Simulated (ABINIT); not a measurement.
Planning a run of ABINIT 10.8.3 on TlBiSe2 (R-3m). The input:

```
acell 3*1.0 Angstrom
rprim 
  2.141164201300 1.236201728000 7.584980690000
  -2.141164201300 1.236201728000 7.584980690000
  0.000000000000 -2.472403456000 7.584980690000
ntypat 3
znucl 81 83 34
natom 4
typat 1 2 3 3
xred 
  0.500000000000 0.500000000000 0.500000000000
  0.000000000000 0.000000000000 0.000000000000
  0.738803630000 0.738803630000 0.738803630000
  0.261196370000 0.261196370000 0.261196370000
pp_dirpath "pseudos"
pseudos "Tl.upf, Bi.upf, Se.upf"
ecut 48
ngkpt 4 4 4
nshiftk 1
shiftk 0 0 0
kptopt 1
chksymbreak 0
nband 52
occopt 1
tolvrs 1e-08
nstep 60
prtwf 0
optforces 0
optstress 0
indata_prefix "in"
outdata_prefix "out"
tmpdata_prefix "tmp"
```

```sh
OMP_NUM_THREADS=1 mpirun -n 4 abinit run.abi > log
```

How long will it take on 4 MPI ranks of Arm Neoverse V1, shared host, and how much memory?

It took 4.9 min; on shared hardware allow 2.4 min to 9.7 min. Peak host memory was 1.6 GiB.

[Paths, hosts, dates, memory and timing lines, banners, echoed tables and standing remarks are left out of the program output.]

[Logs are printed without paths, hosts, clocks, repeated set-up lines and the standing remarks that a program may print on its own settings, such as how far it seeks lower states.]

[Runs of the session that timed out or met a known fault of the program may be left out.]

[Hosts, paths, dates, database ids (printed as entryN), source tags and the programs' standing remarks are cut or masked in the printed files.]

[G0W0 gaps are taken among the corrected bands and points alone; a level outside them can change the order at an edge.]

[Where the unnamed code stands beside ABINIT at settings called matched, ABINIT's density can come from a denser mesh and the files from another edition; pairs whose starting gaps differed by over 0.03 eV were left out, so agreement reads better than it is.]
